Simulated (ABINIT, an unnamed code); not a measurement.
An input for ABINIT 10.8.3 (CaC2 (C2/c)):

```
acell 3*1.0 Angstrom
rprim 
  3.297827767800 -2.081286146600 0.000000000000
  3.297827767800 2.081286146600 0.000000000000
  -2.197991370000 0.000000000000 7.049379776000
ntypat 2
znucl 20 6
natom 6
typat 1 1 2 2 2 2
xred 
  0.174515950000 0.825484050000 0.750000000000
  0.825484050000 0.174515950000 0.250000000000
  0.420705100000 0.139672800000 0.560116910000
  0.860327200000 0.579294900000 0.939883090000
  0.139672800000 0.420705100000 0.060116910000
  0.579294900000 0.860327200000 0.439883090000
pp_dirpath "pseudos"
pseudos "Ca.upf, C.upf"
ecut 37
ngkpt 4 4 2
nshiftk 1
shiftk 0 0 0
kptopt 1
chksymbreak 0
iscf -2
irdden 1
istwfk *1
nband 336
nbdbuf 30
tolwfr 1e-09
nstep 60
prtvol 0
indata_prefix "in"
outdata_prefix "out"
tmpdata_prefix "tmp"
```

```sh
OMP_NUM_THREADS=1 mpirun -n 8 abinit run.abi > log
```

**Question.** Estimate wall time and host memory on 8 MPI ranks of Intel Xeon 6975P-C (Granite Rapids), shared host.

It took 3.6 min; on shared hardware allow 1.8 min to 7.3 min. Peak host memory was 1.2 GiB.

[Paths, hosts, dates, memory and timing lines, banners, echoed tables and standing remarks are left out of the program output.]

[Logs are printed without paths, hosts, clocks, repeated set-up lines and the standing remarks that a program may print on its own settings, such as how far it seeks lower states.]

[Runs of the session that timed out or met a known fault of the program may be left out.]

[Hosts, paths, dates, database ids (printed as entryN), source tags and the programs' standing remarks are cut or masked in the printed files.]

[G0W0 gaps are taken among the corrected bands and points alone; a level outside them can change the order at an edge.]

[Where the unnamed code stands beside ABINIT at settings called matched, ABINIT's density can come from a denser mesh and the files from another edition; pairs whose starting gaps differed by over 0.03 eV were left out, so agreement reads better than it is.]
